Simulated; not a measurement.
# H_i (antibonding, by C) (−1) in a 108-atom cell of SiC (P6_3mc)

Aim: the structure, spin and electronic states of H_i (antibonding, by C) in SiC (P6_3mc) with charge −1. The model is a cell of 108 host atoms with 1 H put in.

Main program and level: unnamed code; plane-wave PAW DFT, r2SCAN; relaxation and single points of a defect supercell at fixed charge in a uniform background.

## 1. The starting structure

The cell holds 109 atoms: 54 Si, 54 C and 1 H. Its edges and angles: a = 9.236 Å, b = 9.236 Å, c = 15.108 Å, α = 90.0°, β = 90.0°, γ = 120.0°. It derives from SiC (space group P6_3mc). Nearest the centre at fractional (0.491, 0.509, 0.566): H109 at 0.00 Å, C59 at 1.10 Å, Si51 at 1.84 Å, Si101 at 1.84 Å, Si53 at 1.84 Å, C57 at 2.27 Å, C23 at 2.27 Å, C71 at 2.27 Å. The cell carries charge −1.

Screening for the image-charge correction: ε∞ = (7.09, 7.09, 7.35), ε0 = (10.43, 10.43, 10.95), computed on the host (DFPT, PBEsol, on the r2SCAN cell), and a cell off the functional's own equilibrium shifts the ionic part.

The cell's shortest repeat is 9.2 Å.

Spin is on, and the cell's moment is fixed at 2 μB.

## 2. Relaxing the atoms, r2SCAN

Random displacements of about 0.05 Å break the site symmetry at the start, so that the relaxation can reach a distorted minimum if there is one. Forces are taken at one point at (¼, ¼, ¼). The cell holds 1 electron more than the neutral one, with a uniform background that keeps it neutral on the whole. The moment is locked at 2 μB to get this spin state; other moments, where tried, are runs of their own.

Contents of qm1_M2.relax/input.yaml:

```yaml
crystal:
  lattice:
    - [9.23599493, 0.0, 0.0]
    - [-4.61799746, 7.99860624, 0.0]
    - [0.0, 0.0, 15.1078644]
  atoms:
    - { symbol: Si, position: [0.11111111, 0.22222222, 0.8329854] }
    - { symbol: Si, position: [0.22222222, 0.11111111, 0.3329854] }
    - { symbol: Si, position: [0.22222222, 0.11111111, 0.66650102] }
[... 1 atom line left out ...]
    - { symbol: Si, position: [0.0, 0.0, 0.49972248] }
[... 3 atom lines left out ...]
    - { symbol: C, position: [0.11111111, 0.22222222, 0.70799668] }
[... 1 atom line left out ...]
    - { symbol: C, position: [0.22222222, 0.11111111, 0.54152848] }
[... 2 atom lines left out ...]
    - { symbol: Si, position: [0.22222222, 0.44444444, 0.3329854] }
    - { symbol: Si, position: [0.22222222, 0.44444444, 0.66650102] }
[... 1 atom line left out ...]
    - { symbol: Si, position: [0.0, 0.33333333, 0.49972248] }
[... 3 atom lines left out ...]
    - { symbol: C, position: [0.11111111, 0.55555556, 0.70799668] }
[... 1 atom line left out ...]
    - { symbol: C, position: [0.22222222, 0.44444444, 0.54152848] }
[... 3 atom lines left out ...]
    - { symbol: Si, position: [0.22222222, 0.77777778, 0.66650102] }
[... 1 atom line left out ...]
    - { symbol: Si, position: [0.0, 0.66666667, 0.49972248] }
[... 5 atom lines left out ...]
    - { symbol: C, position: [0.22222222, 0.77777778, 0.54152848] }
[... 1 atom line left out ...]
    - { symbol: Si, position: [0.44444444, 0.22222222, 0.8329854] }
[... 1 atom line left out ...]
    - { symbol: Si, position: [0.55555556, 0.11111111, 0.66650102] }
[... 1 atom line left out ...]
    - { symbol: Si, position: [0.33333333, 0.0, 0.49972248] }
[... 3 atom lines left out ...]
    - { symbol: C, position: [0.44444444, 0.22222222, 0.70799668] }
[... 1 atom line left out ...]
    - { symbol: C, position: [0.55555556, 0.11111111, 0.54152848] }
[... 1 atom line left out ...]
    - { symbol: Si, position: [0.44444444, 0.55555556, 0.8329854] }
    - { symbol: Si, position: [0.55555556, 0.44444444, 0.3329854] }
    - { symbol: Si, position: [0.55555556, 0.44444444, 0.66650102] }
[... 1 atom line left out ...]
    - { symbol: Si, position: [0.33333333, 0.33333333, 0.49972248] }
[... 2 atom lines left out ...]
    - { symbol: C, position: [0.33333333, 0.33333333, 0.37436694] }
    - { symbol: C, position: [0.44444444, 0.55555556, 0.70799668] }
[... 1 atom line left out ...]
    - { symbol: C, position: [0.55555556, 0.44444444, 0.54152848] }
[... 2 atom lines left out ...]
    - { symbol: Si, position: [0.55555556, 0.77777778, 0.3329854] }
    - { symbol: Si, position: [0.55555556, 0.77777778, 0.66650102] }
[... 1 atom line left out ...]
    - { symbol: Si, position: [0.33333333, 0.66666667, 0.49972248] }
[... 2 atom lines left out ...]
    - { symbol: C, position: [0.33333333, 0.66666667, 0.37436694] }
    - { symbol: C, position: [0.44444444, 0.88888889, 0.70799668] }
[... 1 atom line left out ...]
    - { symbol: C, position: [0.55555556, 0.77777778, 0.54152848] }
[... 5 atom lines left out ...]
    - { symbol: Si, position: [0.66666667, 0.0, 0.49972248] }
[... 7 atom lines left out ...]
    - { symbol: Si, position: [0.77777778, 0.55555556, 0.8329854] }
[... 1 atom line left out ...]
    - { symbol: Si, position: [0.88888889, 0.44444444, 0.66650102] }
[... 1 atom line left out ...]
    - { symbol: Si, position: [0.66666667, 0.33333333, 0.49972248] }
[... 2 atom lines left out ...]
    - { symbol: C, position: [0.66666667, 0.33333333, 0.37436694] }
    - { symbol: C, position: [0.77777778, 0.55555556, 0.70799668] }
[... 1 atom line left out ...]
    - { symbol: C, position: [0.88888889, 0.44444444, 0.54152848] }
[... 2 atom lines left out ...]
    - { symbol: Si, position: [0.88888889, 0.77777778, 0.3329854] }
    - { symbol: Si, position: [0.88888889, 0.77777778, 0.66650102] }
[... 1 atom line left out ...]
    - { symbol: Si, position: [0.66666667, 0.66666667, 0.49972248] }
[... 2 atom lines left out ...]
    - { symbol: C, position: [0.66666667, 0.66666667, 0.37436694] }
    - { symbol: C, position: [0.77777778, 0.88888889, 0.70799668] }
[... 1 atom line left out ...]
    - { symbol: C, position: [0.88888889, 0.77777778, 0.54152848] }
[... 1 atom line left out ...]
    - { symbol: H, position: [0.490717, 0.509283, 0.565909] }
  host:
    repeats: [3, 3, 1]
    atoms:
      - { symbol: Si, position: [0.33333333, 0.66666667, 0.8329854] }
      - { symbol: Si, position: [0.66666667, 0.33333333, 0.3329854] }
      # ... 10 more atoms of the perfect host
total_charge: -1
basis:
  ecutwfc: 500
  xc_grid: 2
hamiltonian:
  xc: r2scan
  pseudopotentials: { kind: paw, paw: { folder: soft_1 } }
kpoints:
  mp_grid: { grid: [1, 1, 1], shift: [0.25, 0.25, 0.25] }
magnetization:
  spin_polarized: true
  initial_magnetization: 2
  spin_locking: { lock_magnetization: hard }
scf:
  occupations: { method: fixed }
  max_iter: 60
output:
  forces: true
  charged_corrections:
    epsilon: [7.09, 7.09, 7.35]
    static_epsilon: [10.43, 10.43, 10.95]
    defect_position: [0.490717, 0.509283, 0.565909]
relax:
  f_tol: 0.02
  max_steps: 80
  random_displacement: { amplitude: 0.05, seed: 3827 }
checkpoint:
  write: "../qm1_M2.relax.run"
  compress: false
  write_wavefunctions: true
  write_every: 100000
```

Run with:

```bash
> dft run input.yaml --threads 4 --pin off --max-ram 15073MiB --backend cpu --events-out ev --progress --plain --runs-dir out
```

Numbers of over 12 decimals in the logs are rounded to 6 here.

Output:

```text
[... repeated set-up lines and file paths are left out, and long positions are rounded to six places ...]
Warning: This run holds its total moment fixed (magnetization.spin_locking.lock_magnetization: hard) and mixes its density by anderson or broyden (scf.mixing.algorithm, typed or taken by auto). [...]
Engine: dft, aarch64-unknown-linux-gnu
Pseudopotentials: kind: paw
Pseudopotential: Si, paw, valence charge 4, recommended cutoff 500 eV (meta_gga), soft_1/Si.paw
Pseudopotential: C, paw, valence charge 4, recommended cutoff 500 eV (meta_gga), soft_1/C.paw
Pseudopotential: H, paw, valence charge 1, recommended cutoff 500 eV (meta_gga), soft_1/H.paw
Functional definition: r2SCAN
  parameter k0 = 0.174
  parameter k1 = 0.065
  parameter a1 = 4.9479
  exchange = r2scan_x(k0 = k0, k1 = k1, a1 = a1)
  correlation = r2scan_c
Crystal: 109 atoms, lattice volume = 1116.095 Å³
Basis set: ecut = 500 eV, 28399 PW (Γ), exchange–correlation on 144×144×240 points (8 copies of the dense FFT grid, shifted against one another)
Bands: 327, of which v1, the nominal top of the filled ones, is band 217 counted from 1 (216 counted from 0)
Symmetry: 1 space group operations
k-points: 1
Non-local potential: Si, projectors of the file, l = 0: 2, l = 1: 2, l = 2: 1
Non-local potential: C, projectors of the file, l = 0: 2, l = 1: 2, l = 2: 1
Non-local potential: H, projectors of the file, l = 0: 2, l = 1: 1
PAW form: soft (Blöchl's): semilocal exchange-correlation on the pseudo side does not see the compensation charge
PAW frozen core: Si, regenerated for the run's functional (the file was generated under x = pbe(κ = 0.804, μ = 0.219515), c = pbe(β = 0.066725))
PAW frozen core: C, regenerated for the run's functional (the file was generated under x = pbe(κ = 0.804, μ = 0.219515), c = pbe(β = 0.066725))
PAW one-centre angular grid: Si, 302 points (default); XC on 160 Gauss nodes
PAW one-centre angular grid: C, 302 points (default); XC on 219 of its mesh's 2255 points in the sphere
PAW one-centre angular grid: H, 302 points (default); XC on 160 Gauss nodes
Initial density: superposition of atomic densities (chi_scale 0.1, normalization cell)
Starting moments: Σ|m| = 2 μB on 109 of 109 sites
Initial wavefunctions: pseudopotential atomic-orbital guess
Functional: x = r2scan, c = r2scan; τ floored in thin density (d = 2e-4 eV/Å³)
SCF iter   1: F=—  HF=-48203.323732 eV  |F-HF|=—  |Δ(HF+E_count)|=         —  Δρ=7.18e-2 (↑7.07e-2 ↓7.18e-2)  dr2=2.81e2  dr2_τ=7.44e0  dr2_m=8.33e-3  M=2.000 μB ∫|m|=2.000 μB  β_m=1.20  ethr=3.10e-3  ⟨swp⟩=5.0  Hψ=2236  notcnv=0  defer=212
preconditioner: auto → Resta (q_TF=auto, 2.331 Å⁻¹)  ε∞=3.8  [insulator: Δε(μ)=0.197 eV  Ē_g=13.784 eV  n_scr=244 (ndim 8)  ℏωp=23.2 eV  f_vac=0.000  ε∞_Penn≈3.8]
spin=Collinear: Resta preconditioning applied to the charge; magnetization (m = ρ↑ − ρ↓) channel mixes plain (no charge-response kernel on spin).
SCF iter   2: F=—  HF=-48148.131022 eV  |F-HF|=—  |Δ(HF+E_count)|=    5.52e1  Δρ=4.15e-2 (↑4.14e-2 ↓4.15e-2)  dr2=9.15e1  dr2_τ=3.81e-1  dr2_m=9.44e-4  M=2.000 μB ∫|m|=2.066 μB  β_m=1.20  ethr=3.10e-3  ⟨swp⟩=3.0  Hψ=1118  notcnv=0  defer=216  κ⁻¹=1.0e0(r=1)
SCF iter   3: F=—  HF=-48130.980100 eV  |F-HF|=—  |Δ(HF+E_count)|=    1.72e1  Δρ=1.57e-2 (↑1.57e-2 ↓1.56e-2)  dr2=7.57e0  dr2_τ=3.42e-2  dr2_m=5.34e-4  M=2.000 μB ∫|m|=2.129 μB  β_m=1.20  ethr=3.10e-3  ⟨swp⟩=3.0  Hψ=1006  notcnv=0  defer=214  κ⁻¹=6.2e-2(r=2)
SCF iter   4: F=—  HF=-48131.699271 eV  |F-HF|=—  |Δ(HF+E_count)|=   7.19e-1  Δρ=1.03e-2 (↑1.03e-2 ↓1.03e-2)  dr2=2.68e0  dr2_τ=1.46e-2  dr2_m=2.09e-4  M=2.000 μB ∫|m|=2.120 μB  β_m=1.20  ethr=1.74e-3  ⟨swp⟩=3.0  Hψ=997  notcnv=0  defer=216  κ⁻¹=3.8e-3(r=3)
SCF iter   5: F=—  HF=-48132.139418 eV  |F-HF|=—  |Δ(HF+E_count)|=   4.40e-1  Δρ=1.52e-3 (↑1.52e-3 ↓1.52e-3)  dr2=7.74e-2  dr2_τ=8.54e-4  dr2_m=7.74e-4  M=2.000 μB ∫|m|=2.107 μB  β_m=1.20  ethr=6.18e-4  ⟨swp⟩=3.0  Hψ=882  notcnv=0  defer=216  κ⁻¹=6.2e-4(r=4)
SCF iter   6: F=—  HF=-48132.164235 eV  |F-HF|=—  |Δ(HF+E_count)|=   2.48e-2  Δρ=7.81e-4 (↑7.81e-4 ↓7.75e-4)  dr2=2.92e-2  dr2_τ=1.25e-4  dr2_m=9.63e-5  M=2.000 μB ∫|m|=2.102 μB  β_m=1.20  ethr=1.78e-5  ⟨swp⟩=2.5  Hψ=770  notcnv=0  defer=216  κ⁻¹=4.4e-5(r=5)
SCF iter   7: F=—  HF=-48132.166051 eV  |F-HF|=—  |Δ(HF+E_count)|=   1.82e-3  Δρ=5.13e-4 (↑5.13e-4 ↓4.79e-4)  dr2=1.39e-2  dr2_τ=8.41e-5  dr2_m=1.10e-4  M=2.000 μB ∫|m|=2.099 μB  β_m=1.20  ethr=6.74e-6  ⟨swp⟩=3.0  Hψ=832  notcnv=0  defer=216  κ⁻¹=2.0e-5(r=6)
SCF iter   8: F=—  HF=-48132.167109 eV  |F-HF|=—  |Δ(HF+E_count)|=   1.06e-3  Δρ=2.41e-4 (↑2.33e-4 ↓2.41e-4)  dr2=2.74e-3  dr2_τ=1.09e-5  dr2_m=1.78e-5  M=2.000 μB ∫|m|=2.099 μB  β_m=1.20  ethr=3.21e-6  ⟨swp⟩=2.5  Hψ=882  notcnv=0  defer=216  κ⁻¹=4.8e-6(r=7)
SCF iter   9: F=—  HF=-48132.167165 eV  |F-HF|=—  |Δ(HF+E_count)|=   5.60e-5  Δρ=1.13e-4 (↑1.13e-4 ↓1.04e-4)  dr2=1.83e-3  dr2_τ=2.33e-6  dr2_m=1.43e-5  M=2.000 μB ∫|m|=2.100 μB  β_m=1.20  ethr=6.30e-7  ⟨swp⟩=3.0  Hψ=1089  notcnv=0  defer=216  κ⁻¹=1.2e-6(r=8)
SCF iter  10: F=—  HF=-48132.167214 eV  |F-HF|=—  |Δ(HF+E_count)|=   4.91e-5  Δρ=2.53e-5 (↑2.48e-5 ↓2.53e-5)  dr2=3.59e-5  dr2_τ=1.98e-7  dr2_m=8.66e-7  M=2.000 μB ∫|m|=2.099 μB  β_m=1.20  ethr=4.21e-7  ⟨swp⟩=2.5  Hψ=878  notcnv=0  defer=216  κ⁻¹=9.1e-7(r=8)
SCF iter  11: F=—  HF=-48132.167214 eV  |F-HF|=—  |Δ(HF+E_count)|=   5.01e-8  Δρ=1.60e-5 (↑1.60e-5 ↓1.52e-5)  dr2=1.47e-5  dr2_τ=4.51e-8  dr2_m=1.01e-7  M=2.000 μB ∫|m|=2.099 μB  β_m=1.20  ethr=2.30e-9  ⟨swp⟩=4.0  Hψ=1856  notcnv=0  κ⁻¹=1.4e-6(r=8)
SCF iter  12: F=-48132.167210 eV  HF=-48132.167210 eV  |F-HF|=4.47e-7  |Δ(HF+E_count)|=   4.11e-6  Δρ=7.97e-6 (↑7.95e-6 ↓7.97e-6)  dr2=1.75e-6  dr2_τ=1.17e-8  dr2_m=1.75e-8  M=2.000 μB ∫|m|=2.099 μB  ethr=2.30e-9  ⟨swp⟩=3.5  Hψ=1532  notcnv=0
SCF 1 converged in 12 iterations: F = -48132.167210 eV  dr2 = 1.75e-6
  greatest PAW one-centre occupation: 0.683 electrons in one spin orbital (limit 2), on the C atom at site 58 (counted from 0), in its partial waves of l = 0
relax step   1: F+E_penalty+E_count = -48132.16720951 eV  Δ(F+E_penalty+E_count) = +0.000e0 eV  max|allowed force component| = 3.166e0 eV/Å  Δτ_max = 0.0000 Å  (12 SCF iters, dr2 threshold 1.00e-5 eV, accepted)
[... the SCF cycles and remarks between the steps are left out from here to the last step ...]
relax step   2: F+E_penalty+E_count = -48135.42831025 eV  Δ(F+E_penalty+E_count) = -3.261e0 eV  max|allowed force component| = 1.645e0 eV/Å  Δτ_max = 0.1064 Å  (9 SCF iters, dr2 threshold 1.00e-4 eV, accepted)
[...]
SCF iter   4: F=—  HF=-48136.822729 eV  |F-HF|=—  |Δ(HF+E_count)|=   5.07e-5  Δρ=1.90e-5 (↑1.88e-5 ↓1.90e-5)  dr2=1.14e-5  dr2_τ=4.37e-8  dr2_m=3.79e-8  M=2.000 μB ∫|m|=2.176 μB  β_m=1.20  ethr=2.90e-8  ⟨swp⟩=3.0  Hψ=941  notcnv=0  defer=211  κ⁻¹=3.2e-2(r=3)
SCF iter   5: F=—  HF=-48136.822286 eV  |F-HF|=—  |Δ(HF+E_count)|=   4.43e-4  Δρ=9.87e-6 (↑9.83e-6 ↓9.87e-6)  dr2=2.93e-6  dr2_τ=1.28e-8  dr2_m=6.84e-9  M=2.000 μB ∫|m|=2.175 μB  β_m=1.20  ethr=2.62e-9  ⟨swp⟩=3.0  Hψ=973  notcnv=0  defer=211  κ⁻¹=7.3e-4(r=4)
SCF iter   6: F=—  HF=-48136.822286 eV  |F-HF|=—  |Δ(HF+E_count)|=   7.24e-7  Δρ=3.59e-6 (↑3.59e-6 ↓3.26e-6)  dr2=8.96e-7  dr2_τ=2.17e-9  dr2_m=1.95e-8  M=2.000 μB ∫|m|=2.175 μB  β_m=1.20  ethr=6.76e-10  ⟨swp⟩=2.0  Hψ=729  notcnv=0  defer=211  κ⁻¹=1.7e-4(r=5)
SCF iter   7: F=—  HF=-48136.822287 eV  |F-HF|=—  |Δ(HF+E_count)|=   1.19e-7  Δρ=1.58e-6 (↑1.58e-6 ↓1.55e-6)  dr2=1.36e-7  dr2_τ=5.22e-10  dr2_m=1.52e-9  M=2.000 μB ∫|m|=2.175 μB  β_m=1.20  ethr=2.06e-10  ⟨swp⟩=3.0  Hψ=877  notcnv=0  defer=211  κ⁻¹=9.0e-5(r=6)
SCF iter   8: F=—  HF=-48136.822287 eV  |F-HF|=—  |Δ(HF+E_count)|=   2.44e-8  Δρ=6.34e-7 (↑6.28e-7 ↓6.34e-7)  dr2=2.95e-8  dr2_τ=7.80e-11  dr2_m=5.05e-10  M=2.000 μB ∫|m|=2.175 μB  β_m=1.20  ethr=2.30e-11  ⟨swp⟩=4.0  Hψ=1557  notcnv=0  κ⁻¹=1.9e-5(r=7)
SCF iter   9: F=-48136.822287 eV  HF=-48136.822287 eV  |F-HF|=9.31e-10  |Δ(HF+E_count)|=   6.50e-9  Δρ=2.74e-7 (↑2.74e-7 ↓2.74e-7)  dr2=2.70e-9  dr2_τ=1.67e-11  dr2_m=2.99e-11  M=2.000 μB ∫|m|=2.175 μB  ethr=6.81e-12  ⟨swp⟩=3.0  Hψ=1340  notcnv=0
SCF 20 converged in 9 iterations: F = -48136.822287 eV  dr2 = 2.70e-9
relax step  20: F+E_penalty+E_count = -48136.82228654 eV  Δ(F+E_penalty+E_count) = -8.988e-4 eV  max|allowed force component| = 1.315e-2 eV/Å  Δτ_max = 0.0034 Å  (9 SCF iters, accepted)
NSCF: frozen V_eff on 1 k-points
the band table was solved once a step of the walk had ended and its energy, with any forces and stress, was formed, with the checks that follow a solve (3444 applications of the Hamiltonian). They found nothing against the state; [...]
iter 1 solved again at ethr=1.00e-12 eV; its pass at ethr=3.10e-3 eV (dr2=2.66e-9 eV) is discarded
SCF iter   1: F=—  HF=-48136.822287 eV  |F-HF|=—  |Δ(HF+E_count)|=         —  Δρ=2.74e-7 (↑2.74e-7 ↓2.74e-7)  dr2=2.68e-9  dr2_τ=1.67e-11  dr2_m=2.95e-11  M=2.000 μB ∫|m|=2.175 μB  β_m=1.20  ethr=1.00e-12  ⟨swp⟩=2.5  Hψ=2248  notcnv=0
SCF iter   2: F=-48136.822287 eV  HF=-48136.822287 eV  |F-HF|=7.42e-10  |Δ(HF+E_count)|=  7.20e-10  Δρ=2.02e-7 (↑2.01e-7 ↓2.02e-7)  dr2=1.34e-9  dr2_τ=6.48e-12  dr2_m=1.19e-12  M=2.000 μB ∫|m|=2.175 μB  ethr=1.00e-12  ⟨swp⟩=1.5  Hψ=664  notcnv=0
SCF 21 converged in 2 iterations: F = -48136.822287 eV  dr2 = 1.34e-9
NSCF: frozen V_eff on 1 k-points
the band table was solved once a step of the walk had ended and its energy, with any forces and stress, was formed, with the checks that follow a solve (2106 applications of the Hamiltonian). They found nothing against the state; [...]
SCF converged after 2 iterations
Stability not checked: this state was not tested for a lower state beside it, because the mixer in use, unlike msr1, does not test its closes by its own steps (another_mixer; see scf.mixing.algorithm and scf.lower_state_search)
Magnetization: 2.0000 μB (218.0000 up, 216.0000 down)
Absolute magnetization: 2.1813 μB (∫|ρ↑−ρ↓|, with the PAW one-centre terms)
Spin contamination: 0.0063 ħ² per cell (⟨S²⟩ above its minimum at these occupations)
Per-site moments (μB) at R_I (Å): [(0.00213795, 0.774430), (0.00195316, 0.772697), (0.00485913, 0.774203), [... 106 left out ...]
Free energy (F): -48136.822287 eV
Harris-Foulkes:  -48136.822287 eV  (|F-HF|=7.42e-10)
Internal energy: -48136.822287 eV  (E = F + TS)
E sigma→0 (E₀):  -48136.822287 eV
Fermi energy:    12.065462 (↑ 12.189946, ↓ 9.110079) eV
--- Per-component energies (eV) ---
  E_band       = 1373.797222
  E_kinetic    = 7255.101387
  E_local      = -5161.249160  (includes V_loc(G=0)·N_el)
  E_nonlocal   = 2385.534822
  E_hartree    = 1750.526821
  E_xc         = -5502.400214
  E_vxc        = -6397.639627  (∫ρ·V_xc dr)
  E_paw        = -33476.641170  (= ΣΔE_a)
  E_vpaw       = -507.302663  (= ΣTr[D̂ρ^β])
  E_aug_tail   = 0.000708  (compensation charges beyond the density's cutoff)
  E_vtau       = 298.298079  (kinetic-family band-sum trace: ∫τ·v_τ [+ j·A + Jᵃ·Aᵃ] dr)
  E_ewald      = -15382.230303
  E_core_change = -5.465177  (= ΣΔE_core)
  E_smearing   = -0.000000  (= −TS)
  E_closure    = -0.000000  (closes the sum)
  E_deformation_potential = -18.109043  (in the stress; not in F)
  Σ components = -48136.822287   (vs F -48136.822287, Δ=0.00e0)
--- Forces (eV/Å), atoms counted from 1 ---
  atom   1  Si    -0.00461672    -0.00123286     0.00459186
  atom   2  Si     0.00337378     0.01097972    -0.00328977
  [... 12 atoms left out ...]
  atom  15  Si    -0.01118460    -0.00386474     0.00679444
  [... 7 atoms left out ...]
  atom  23  C     -0.00445609     0.00186614     0.00049160
  [... 27 atoms left out ...]
  atom  51  Si    -0.00589836    -0.01050882    -0.01174541
  [... 1 atom left out ...]
  atom  53  Si     0.00881885     0.00540172    -0.00673812
  [... 3 atoms left out ...]
  atom  57  C      0.00548963     0.00659529     0.00272355
  [... 1 atom left out ...]
  atom  59  C     -0.01244428    -0.00711036     0.01059720
  [... 3 atoms left out ...]
  atom  63  Si    -0.00552172    -0.00069025    -0.00287911
  [... 7 atoms left out ...]
  atom  71  C      0.00443377    -0.00304069     0.00641902
  [... 29 atoms left out ...]
  atom 101  Si     0.00330859    -0.00206760    -0.01349230
  [... 7 atoms left out ...]
  atom 109  H     -0.00039651     0.00218503    -0.00435699
  max |Σ_I F_I| component: 3.80e-2 eV/Å
--- Charged-cell corrections in eV (Makov–Payne, q = -1.000 e, ε = [10.430, 10.430, 10.950]) ---
  F (periodic)     = -48136.822287  (uncorrected; the corrections below are reported, never added to it)
  E_corr1          = +0.166523  (monopole, q²α_M/2ε̄L, of the cell on which ε is isotropic)
  F Makov-Payne    = -48136.655764  (F + E_corr1; no measured alignment; for a localised charge, not one spread in a band: unchecked)
  no potential alignment in this run, which stands beside a crystal: run the host's input off dft write-host-input, and read the two finished runs by dft place-levels (neither reads a slab, a wire or a sheet, whose cell leaves a vacuum)
--- Band table (eV) ---
  k-point 0 ↑: bands = ["-6.5151", "-6.2313", "-6.0509", "-5.9720", [... 319 left out ...] "18.1465", "18.1899", "18.1960", "18.2256"]
  k-point 0 ↓: bands = ["-6.4712", "-6.1915", "-6.0069", "-5.9492", [... 319 left out ...] "18.1800", "18.2215", "18.2313", "18.2626"]
--- Relaxed structure (20 steps of the walk, 19 accepted, 0 SCFs on fresh bases) ---
  F+E_penalty+E_count = -48136.82228654 eV   max|allowed force component| = 1.315e-2 eV/Å
  atoms:
    - { symbol: Si, position: [0.111475, 0.221939, 0.833184] }
    - { symbol: Si, position: [0.219694, 0.111186, 0.331282] }
    [... 12 atoms left out ...]
    - { symbol: Si, position: [0.221826, 0.444422, 0.666204] }
    [... 7 atoms left out ...]
    - { symbol: C, position: [0.221524, 0.444911, 0.540971] }
    [... 27 atoms left out ...]
    - { symbol: Si, position: [0.556230, 0.444779, 0.709026] }
    [... 1 atom left out ...]
    - { symbol: Si, position: [0.327038, 0.331895, 0.494949] }
    [... 3 atoms left out ...]
    - { symbol: C, position: [0.441444, 0.559118, 0.710278] }
    [... 1 atom left out ...]
    - { symbol: C, position: [0.553883, 0.445369, 0.523621] }
    [... 3 atoms left out ...]
    - { symbol: Si, position: [0.555811, 0.778581, 0.666291] }
    [... 7 atoms left out ...]
    - { symbol: C, position: [0.554611, 0.778129, 0.541042] }
    [... 29 atoms left out ...]
    - { symbol: Si, position: [0.667533, 0.672313, 0.495309] }
    [... 7 atoms left out ...]
    - { symbol: H, position: [0.548652, 0.446020, 0.595157] }
```

The job ended after 19 min (4 threads of Arm Neoverse V2, shared host; peak memory 5.3 GiB).

[end of part 1 of 2]

[Logs are printed without paths, hosts, clocks, repeated set-up lines and the standing remarks that a program may print on its own settings, such as how far it seeks lower states.]

[Hosts, paths, dates, database ids (printed as entryN), source tags and the programs' standing remarks are cut or masked in the printed files.]

[A defect's name tells the site on which it was built; relaxed atoms can leave that site.]

[For some hosts the program warned that the k-mesh of the response run may be too coarse for force constants and the static dielectric constant; such warnings are not shown here.]
